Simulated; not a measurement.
# Bands by layer and vacuum level of the (110) face of In (6-atom slab), part 4 of 4

How far below the vacuum do the levels of the (110) face of In (6-atom slab) lie, and where along the normal do they sit?

DFT, PBE, plane-wave PAW, default files, scalar-relativistic (the session's first sound run).

So far, work function, upper face (eV): step 3 (relaxing the atoms, PBE) 3.89; step 4 (bands by layer, PBE) 3.88; step 5 (with spin–orbit coupling, PBE spin-orbit) 3.88.

## (6) Before relaxation

This step: DFT, PBE, plane-wave PAW, default files, scalar-relativistic.

The unrelaxed cell shows how much of the result comes from relaxation.

input.yaml reads:

```yaml
crystal:
  lattice:
    - [3.376906444, 0.0, 0.0]
    - [-3.1296723965, 3.3678438885, 0.0]
    - [0.0, 0.0, 25.4938085962]
  atoms:
    - { symbol: In, position: [1.0, 1.0, 0.725423529] }
    - { symbol: In, position: [1.0, 0.5, 0.635254117] }
    - { symbol: In, position: [1.0, 1.0, 0.545084706] }
    - { symbol: In, position: [1.0, 0.5, 0.454915294] }
    - { symbol: In, position: [1.0, 1.0, 0.364745883] }
    - { symbol: In, position: [1.0, 0.5, 0.274576471] }
kpoints:
  mp_grid: { grid: [16, 16, 1] }
scf:
  occupations: { method: fermi_dirac, width: 0.05 }
  n_extra_bands: 10
hamiltonian:
  xc: pbe
  pseudopotentials: { kind: paw }
output:
  forces: true
  write_potential: true
  volumetric_format: []
  efg: { contact_densities: true }
  dos:
    projected: true
    de: 0.05
    e_range: [-30, 12]
    method: { smearing: { sigma: 0.15, scheme: gaussian } }
  eigenstates:
    kpoints:
      - [0.5, 0.0, 0.0]
      - [0.45833333, 0.0, 0.0]
      - [0.41666667, 0.0, 0.0]
      - [0.375, 0.0, 0.0]
      - [0.33333333, 0.0, 0.0]
      - [0.29166667, 0.0, 0.0]
      # [... 30 more points ...]
      - [0.05555556, 0.05555556, 0.0]
      - [0.02777778, 0.02777778, 0.0]
    e_range: [-8.0, 4.0]
    unfold:
      supercell_matrix: [[1, 0, 0], [0, 1, 0], [0, 0, 1]]
      layers:
        axis: 3
        edges: [0.117676, 0.409831, 0.409931, 0.590069, 0.590169, 0.882324]
```

Started as:

```console
$ dft run input.yaml --threads 2 --pin off --max-ram 6144MiB --backend cpu --events-out ev --progress --plain --runs-dir out
```

Numbers of over 12 decimals in the logs are rounded to 6 here.

What it wrote:

```text
[...]
Crystal: 6 atoms, lattice volume = 289.938 Å³
Basis set: ecut = 420 eV, 5679 PW (Γ), exchange–correlation on 48×64×360 points (8 copies of the dense FFT grid, shifted against one another)
Bands: 49, of which v1, the nominal top of the filled ones, is band 39 counted from 1 (38 counted from 0)
Symmetry: 8 space group operations
[...]
k-points: 73 of 256
[...]
SCF iter   1: F=—  HF=-33586.605649 eV  |F-HF|=—  |Δ(HF+E_count)|=         —  Δρ=1.78e-3  dr2=2.38e-1  ethr=1.77e-3  ⟨swp⟩=7.1  Hψ=14097  notcnv=0  defer=20
[...]
SCF iter   7: F=-33586.586216 eV  HF=-33586.586216 eV  |F-HF|=7.58e-9  |Δ(HF+E_count)|=   3.76e-8  Δρ=1.69e-6  dr2=8.84e-9  ethr=1.28e-10  ⟨swp⟩=17.5  Hψ=28718  notcnv=0
SCF 1 converged in 7 iterations: F = -33586.586216 eV  dr2 = 8.84e-9
[...]
SCF converged after 7 iterations
Free energy (F): -33586.586216 eV
[...]
Internal energy: -33586.562404 eV  (E = F + TS)
E sigma→0 (E₀):  -33586.574310 eV
Entropy (-TS):   -0.023812 eV (-3.969 meV/atom)
Fermi energy:    3.768400 eV
[...]
--- Forces (eV/Å), atoms counted from 1 ---
  atom   1  In     0.00000000    -0.00000000     0.11391730
  atom   2  In     0.00000000     0.00000000    -0.02600357
  atom   3  In     0.00000000     0.00000000     0.12274218
  atom   4  In    -0.00000000     0.00000000    -0.12274218
  atom   5  In     0.00000000     0.00000000     0.02600357
  atom   6  In     0.00000000    -0.00000000    -0.11391730
  max |Σ_I F_I| component: 1.39e-17 eV/Å
[...]
atom   1  In V_zz =    +3.738795   η = 0.1695   by run symmetry: allowed
            electrostatic potential = -7932.389508 V   contact ρ = 1133098.307498 e/Å³
  atom   2  In V_zz =    +1.604973   η = 0.4514   by run symmetry: allowed
            electrostatic potential = -7932.394076 V   contact ρ = 1133069.079738 e/Å³
  atom   3  In V_zz =    +2.484945   η = 0.0146   by run symmetry: allowed
            electrostatic potential = -7932.386806 V   contact ρ = 1133078.203679 e/Å³
  atom   4  In V_zz =    +2.484945   η = 0.0146   by run symmetry: allowed
            electrostatic potential = -7932.386806 V   contact ρ = 1133078.203679 e/Å³
  atom   5  In V_zz =    +1.604973   η = 0.4514   by run symmetry: allowed
            electrostatic potential = -7932.394076 V   contact ρ = 1133069.079738 e/Å³
  atom   6  In V_zz =    +3.738795   η = 0.1695   by run symmetry: allowed
            electrostatic potential = -7932.389508 V   contact ρ = 1133098.307498 e/Å³
--- Band table (eV; the first three rows and the last of 73) ---
  k-point 0: bands = [... 35 lower, 0.5417, 2.3822, 4.6056, 6.4406, 7.5150, 7.5302, 7.7183, 7.9478, ... 6 higher]
  k-point 1: bands = [... 35 lower, 0.5873, 2.4438, 4.6214, 6.4211, 7.0318, 7.5065, 7.5564, 7.8509, ... 6 higher]
  k-point 2: bands = [... 35 lower, 0.7199, 2.6263, 4.5778, 5.9104, 5.9921, 6.9654, 6.9747, 7.8614, ... 6 higher]
  k-point 72: bands = [... 35 lower, 2.0394, 2.1785, 2.2949, 2.3533, 2.6767, 2.9057, 3.6578, 4.1603, ... 6 higher]
```

Elapsed: 49 s, on 2 threads of Arm Neoverse V1, shared host; peak memory 1 GiB; 95 s of CPU time.

This step gave:

```yaml
free_energy: -33586.5862 eV
energy_at_zero_smearing: -33586.5743 eV
smearing_term_ts: 0.02381 eV
fermi_energy: 3.768 eV
share_of_occupied_states_in_no_projected_shell: 0.0016 of the occupied states in the window
dos_at_the_fermi_level: 2.784 states/eV/cell
work_function_upper_face: 3.925 eV
work_function_lower_face: 3.925 eV
```

A(k,E), total over k along the path and E. Zero: Fermi level.

Values in eV⁻¹, 12 rows by 16 columns, each cell a mean:
```
2.62 2.43 2.26 1.36 1.14 1.22 1.20 1.32 2.05 2.13 1.47 1.40 1.38 1.14 1.22 1.20
2.42 3.27 2.24 0.55 0.40 1.18 0.66 0.57 1.95 2.13 1.36 1.22 0.83 0.40 1.18 0.66
2.43 3.35 2.11 0.69 0.81 1.32 1.43 1.53 1.65 2.12 1.06 1.50 0.84 0.81 1.32 1.43
2.24 1.49 0.90 0.20 0.14 1.53 0.90 0.71 1.56 2.13 1.70 1.72 0.23 0.14 1.53 0.90
4.25 1.42 0.22 0.91 0.93 1.17 1.46 1.60 1.60 2.05 1.36 0.99 0.88 0.93 1.17 1.46
3.17 1.08 0.74 0.17 0.18 0.41 1.32 1.05 1.17 1.04 1.29 0.60 0.17 0.18 0.41 1.32
1.47 0.91 0.48 0.92 0.89 0.96 1.16 1.38 1.21 1.72 1.05 0.80 0.92 0.89 0.96 1.16
0.91 0.78 0.72 0.20 0.23 0.63 1.34 1.07 1.90 1.65 2.17 0.75 0.20 0.23 0.63 1.34
0.49 1.05 0.64 0.88 0.81 0.64 2.01 2.58 1.28 1.42 1.54 0.65 0.89 0.81 0.64 2.01
0.08 1.15 0.75 0.30 0.35 0.73 1.76 2.30 1.26 1.14 1.08 0.85 0.31 0.35 0.73 1.76
0.04 0.83 0.82 0.94 0.94 0.80 0.98 0.66 0.98 0.19 0.75 0.84 0.93 0.94 0.80 0.98
0.03 0.37 1.18 0.69 0.55 1.06 0.49 0.09 0.09 0.05 0.16 1.17 0.72 0.55 1.06 0.49
```
Columns: k along the path (Å⁻¹) from 0 to 5.16 (not evenly spaced); rows upwards: E (eV) from -7.7 to 2.65.

Peaks of A(k,E) at the labelled points: for each region the eleven nearest the zero at most, each over 6 % of that point's highest, and the highest may be left out; weight and spread sum the levels within three half widths or 0.3 eV, so near peaks share levels. Peaks of the spectral function, the first 40 of 109 rows:

```
point  weight on  E (eV)  A (1/eV)  weight near the peak  rms spread of levels (eV)
(½,0)      total   -2.76     3.114                     3                      0.165
(½,0)      total   -2.44     5.174                     3                      0.165
(½,0)      total   -1.74     6.888                     6                      0.187
(½,0)      total   -1.52     7.021                     7                      0.264
(½,0)      total    -1.1     4.029                     4                      0.248
(½,0)      total    -0.1     2.647                     1                          0
(½,0)      total    0.38     2.598                     1                          0
(½,0)      total    1.16     2.723                     1                          0
(½,0)      total    1.78     5.722                     3                      0.069
(½,0)      total     2.6     4.493                     2                      0.011
(½,0)        top   -2.44     1.619                 0.846                      0.153
(½,0)        top   -1.82     2.181                 2.011                      0.202
(½,0)        top   -1.46     2.531                 2.104                       0.25
(½,0)        top    -1.1      1.58                 1.678                       0.24
(½,0)        top    -0.1     0.892                 0.336                          0
(½,0)        top    0.38     0.854                 0.327                          0
(½,0)        top    1.16     0.885                 0.327                          0
(½,0)        top     1.8     1.839                 0.934                      0.067
(½,0)        top     2.6     1.759                 0.792                      0.011
(½,0)     middle   -2.78     1.577                 1.306                      0.172
(½,0)     middle   -2.44     1.933                 1.306                      0.172
(½,0)     middle   -1.64     2.877                 1.976                      0.147
(½,0)     middle   -0.88     1.009                 0.472                      0.106
(½,0)     middle    -0.1     0.863                 0.327                          0
(½,0)     middle    0.38     0.889                 0.345                          0
(½,0)     middle    1.18     0.953                 0.346                          0
(½,0)     middle    1.76     2.084                  1.13                       0.07
(½,0)     middle     2.6     0.974                 0.416                      0.011
    Γ      total   -6.64     2.173                     1                          0
    Γ      total   -5.08     2.167                     1                          0
    Γ      total   -3.22     2.159                     1                          0
    Γ      total   -1.38     2.157                     1                          0
    Γ      total    0.84     2.167                     1                          0
    Γ      total    2.68     2.247                     1                          0
    Γ        top   -6.64     0.713                 0.328                          0
    Γ        top   -5.08     0.821                  0.38                          0
    Γ        top   -3.22     0.767                 0.355                          0
    Γ        top   -1.38     0.786                 0.365                          0
    Γ        top    0.84     0.819                 0.379                          0
    Γ        top    2.68       0.8                 0.362                          0
```

Simulated valence spectra by photon energy, shown to 13 eV, since a deeper line would dwarf them at some energies; the 100 % can be that line's tail at the edge; this run's widths, added to any smearing of the DOS itself: Gaussian 0.2 eV, Lorentzian 0.05 eV plus 0.03 an eV of depth. Intensity against binding energy, zero at the Fermi level; values in % of the maximum within 13 eV:

```
binding energy (eV)  21.2 eV  60 eV  600 eV  1486.7 eV  8047.8 eV
               -1.0    0.739  0.986    1.08       1.16       1.68
               -0.5     1.54   1.07    1.25       1.39       2.49
                0.0     36.9   1.98    5.31       8.22       33.0
                0.5     91.9   3.44    11.9       19.4       83.9
                1.0     75.4   2.99    9.42       15.0       60.5
                1.5     52.7   2.76    8.03       12.7       53.3
                2.0     37.8   2.82    7.89       12.4       56.4
                2.5     36.9   3.37    10.6       17.0       86.8
                3.0     28.9   3.60    10.7       17.0       88.1
                3.5     26.7   4.00    11.3       17.6       90.1
                4.0     29.6   4.44    12.1       18.8       94.6
                4.5     32.0   4.47    11.6       17.7       85.7
                5.0     32.7   4.49    10.8       16.3       75.7
                5.5     28.2   4.33    9.41       13.8       60.2
                6.0     27.7   4.61    9.47       13.7       58.0
                6.5     26.9   4.89    9.57       13.7       56.1
                7.0     21.0   5.04    8.70       11.9       44.8
                7.5     19.1   5.55    9.05       12.1       43.9
                8.0     14.7   6.09    8.99       11.6       38.0
                8.5     10.5   6.88    9.33       11.5       34.0
                9.0     5.33   7.92    9.51       10.9       25.2
                9.5     1.70   9.39    10.0       10.5       14.2
               10.0    0.685   11.5    11.8       11.9       10.9
               10.5    0.436   14.6    14.8       14.9       12.3
               11.0    0.317   19.1    19.3       19.4       15.4
               11.5        -   26.1    26.3       26.3       20.5
               12.0        -   37.7    37.9       38.0       29.3
               12.5        -   59.4    59.6       59.6       45.7
```

The planar mean, electrostatic potential oscillates, so the rows of the table below give means over windows of 2.27 Å about each position, cut where the curve ends. Its maxima inside the range that stand out by 2 % of the span (Å: eV): 8.2: -0.527, 10.5: -0.417, 12.7: -0.422, 15.0: -0.417, 17.3: -0.527. Its minima: 6.9: -9.35, 9.3: -9.39, 11.6: -9.50, 13.9: -9.50, 16.1: -9.39, 18.6: -9.35.

From the Fermi level. Table of planar mean, electrostatic potential by z; means over each step:

```
z (Å)  planar mean, electrostatic potential (eV)
 1.14                                       3.92
 3.41                                       3.91
 5.68                                      0.313
 7.95                                      -5.12
10.22                                      -5.10
12.49                                      -5.14
14.76                                      -5.12
17.03                                      -5.13
19.30                                      -2.62
21.57                                       3.86
23.84                                       3.92
```

Spectra as before, but with a recipe of its own (widths, and in some runs the light), which changes peak heights and what is resolved: Gaussian 0.2 eV, Lorentzian 0.05 eV plus 0.03 times the binding energy, unpolarised light, analyser at 54.7°, emission 60° from the normal, Fermi edge at 20 K; some photon energies differ too.

Side by side:

```
                               quantity  this run  base run  difference
         work function, upper face (eV)     3.925    3.8776      0.0474
         work function, lower face (eV)     3.925    3.8776      0.0474
DOS at the Fermi level (states/eV/cell)    2.7836    3.0203      -0.237
```

One result that differs is the work function, upper face, 3.92 eV against 3.88 eV.

## (7) Another try

In this try the input is made faulty on purpose, to show what that does.

This step: DFT, PBE, plane-wave PAW, default files, scalar-relativistic; changed: scf.max_iter = 5.

input.yaml reads:

```yaml
crystal:
  lattice:
    - [3.376906444, 0.0, 0.0]
    - [-3.1296723965, 3.3678438885, 0.0]
    - [0.0, 0.0, 25.4938085962]
  atoms:
    - { symbol: In, position: [1.0, 1.0, 0.7295909429] }
    - { symbol: In, position: [1.0, 0.5, 0.6364694201] }
    - { symbol: In, position: [1.0, 1.0, 0.545084706] }
    - { symbol: In, position: [1.0, 0.5, 0.454915294] }
    - { symbol: In, position: [1.0, 1.0, 0.3635305799] }
    - { symbol: In, position: [1.0, 0.5, 0.2704090571] }
kpoints:
  mp_grid: { grid: [16, 16, 1] }
scf:
  occupations: { method: fermi_dirac, width: 0.05 }
  n_extra_bands: 11
  max_iter: 5
hamiltonian:
  xc: pbe
  pseudopotentials: { kind: paw }
output:
  forces: true
  write_potential: true
  volumetric_format: []
  dos:
    projected: true
    de: 0.05
    e_range: [-30, 12]
    method: { smearing: { sigma: 0.15, scheme: gaussian } }
```

What it wrote:

```text
scf.n_extra_bands = 11 over 39 filled bands (N_el = 78.0): the run solves 50 bands
Engine: dft, aarch64-unknown-linux-gnu
Pseudopotentials: kind: paw
Pseudopotential: In, paw, valence charge 13, recommended cutoff 420 eV (normal), In.paw
Functional definition: PBE
  parameter kappa = 0.804
  parameter beta = 0.066725
  exchange = pbe_x(kappa = kappa, mu = beta*pi^2/3)
  correlation = pbe_c(beta = beta)
Crystal: 6 atoms, lattice volume = 289.938 Å³
Basis set: ecut = 420 eV, 5679 PW (Γ), exchange–correlation on 48×64×360 points (8 copies of the dense FFT grid, shifted against one another)
Bands: 50, of which v1, the nominal top of the filled ones, is band 39 counted from 1 (38 counted from 0)
Symmetry: 8 space group operations
Space group: Cmme (ITA 67), of the structure as read, at distance tolerance 6.6e-5 Å
k-points: 73 of 256
Non-local potential: In, projectors of the file, l = 0: 2, l = 1: 2, l = 2: 2, l = 3: 2
PAW form: soft (Blöchl's): semilocal exchange-correlation on the pseudo side does not see the compensation charge
PAW one-centre angular grid: In, 590 points (default); XC on 64 Gauss nodes
Initial density: superposition of atomic densities (neutral atoms: chi_scale 0, normalization atom), corrected by the library's trained network
Initial wavefunctions: pseudopotential atomic-orbital guess
Functional: x = pbe(κ = 0.804, μ = 0.219515), c = pbe(β = 0.066725)
SCF iter   1: F=—  HF=-33586.621684 eV  |F-HF|=—  |Δ(HF+E_count)|=         —  Δρ=1.96e-3  dr2=3.11e-1  ethr=1.77e-3  ⟨swp⟩=6.8  Hψ=14251  notcnv=0  defer=61
preconditioner: auto → LDOS  [metal: Δε(μ)=0.003 eV  Ē_g=15.082 eV  σ=0.050 eV  W_gap=0.02  n_scr=52 (ndim 8)  ℏωp=19.3 eV  f_vac=0.401  D(μ)=3.24/eV (n_scr^D=10)  β→1.0]
SCF iter   2: F=—  HF=-33586.599408 eV  |F-HF|=—  |Δ(HF+E_count)|=   2.23e-2  Δρ=9.56e-4  dr2=2.72e-3  ethr=3.99e-4  ⟨swp⟩=2.2  Hψ=4605  notcnv=0  defer=240
SCF iter   3: F=—  HF=-33586.599116 eV  |F-HF|=—  |Δ(HF+E_count)|=   2.93e-4  Δρ=7.36e-4  dr2=2.06e-3  ethr=3.48e-6  ⟨swp⟩=8.7  Hψ=24036  notcnv=0
SCF iter   4: F=—  HF=-33586.598480 eV  |F-HF|=—  |Δ(HF+E_count)|=   6.35e-4  Δρ=7.93e-5  dr2=2.87e-5  ethr=2.64e-6  ⟨swp⟩=6.1  Hψ=15309  notcnv=0
SCF iter   5: F=—  HF=-33586.598482 eV  |F-HF|=—  |Δ(HF+E_count)|=   1.40e-6  Δρ=3.97e-5  dr2=7.48e-6  ethr=3.67e-8  ⟨swp⟩=4.6  Hψ=13134  notcnv=0
Error: did not converge after 5 iterations: dr2 = 7.48e-6 (threshold 1.00e-7), under the density mixer `msr1`, which `scf.mixing.algorithm: auto` chose by the deck's other keys (type `scf.mixing.algorithm: msr1` to keep it); raise `scf.max_iter`, which need not help a stalled SCF, or adjust the mixing (`scf.mixing`) or, under a smearing, its width (`scf.occupations.width`, in either direction: another width is another result); this SCF holds its density and magnetisation to the symmetry operations that it keeps, and cannot end on a state that breaks one of them: if the state sought breaks one, re-run with `crystal.symmetry.detect: [rest of the remark cut]
```

The job ended after 24 s (2 threads; peak memory 0.96 GiB).

Residual by cycle:

cycle, log10 residual and a bar from the least value:
```
        1       -0.5 ##############################
        2       -2.6 #################
        3       -2.7 ################
        4       -4.5 ####
        5       -5.1
```

The run stopped without converging, so none of its numbers is a property of the system.

After 5 cycles the residual stands at 7.5e-6. The cap of 5 cycles in the input ended the loop.

The program's message: “Error: did not converge after 5 iterations: dr2 = 7.48e-6 (threshold 1.00e-7), under the density mixer `msr1`, which `scf.mixing.algorithm: auto` chose by the deck's other keys (type `scf.mixing.algor …”

The fault put into the input: too few SCF iterations (scf.max_iter = 5).

## (8) Outcome

| Property | Result |
| --- | --- |
| work function | 3.88 eV |
| states held at the top | -1.45 eV at (½,0) (47 % on each face) |

**Reading.** The Fermi level of the (110) face of In (6-atom slab) lies 3.88 eV below the vacuum. 1 level of weight over 0.3 between −3.0 and 2.6 eV at the labelled points keeps to the outer layers (over 36 % in the top region, under 6 % in the middle), as surface states do (in so thin a slab a quantum-well level with a node in the middle can look the same); it lies at -1.45 eV ((½,0)). At 21.2 eV the valence spectrum has its highest listed peaks within 10.8 eV at 0.7 eV (In 5p), 2.1 eV (In 5p), 4.2 eV (In 5p), 4.8 eV (In 5p) and 5.7 eV (In 5p). At 1486.7 eV the valence spectrum has its highest listed peaks within 13 eV at 0.6 eV (In 5p), 2.8 eV (In 5s), 3.6 eV (In 5s), 4.1 eV (In 5s) and 4.7 eV (In 5s), and the deeper In 4d line at 14.5 eV is higher still (without the spin–orbit splitting that a measurement shows). The shell named is the one with most of the intensity, cross sections included, not always the one with most states there. In the main run, from 1486.7 eV towards hard X-rays the In 5s share grows by 16 points, as its cross section falls more slowly with photon energy than those of the shells it gains on. With spin-orbit coupling on, the work function stays within 0.02 eV. With the starting positions, the work function moves from 3.88 to 3.92 eV. Semilocal functionals put filled localised shells such as In 4d too near the top of the filled states. Small or evenly spaced maxima in the DOS and spectra can be ripples of the k-mesh or the slab's few quantum-well levels. The slab's own atoms span 11.7 Å, so bulk bands appear as a few quantum-well levels, and states of the two faces can mix.

[Logs are printed without paths, hosts, clocks, repeated set-up lines and the standing remarks that a program may print on its own settings, such as how far it seeks lower states.]

[Hosts, paths, dates, database ids (printed as entryN), source tags and the programs' standing remarks are cut or masked in the printed files.]

[Maps of the electrostatic potential energy from the program leave out the sawtooth potential of an applied field or a dipole correction, so their vacuum need not be flat; work functions include it.]
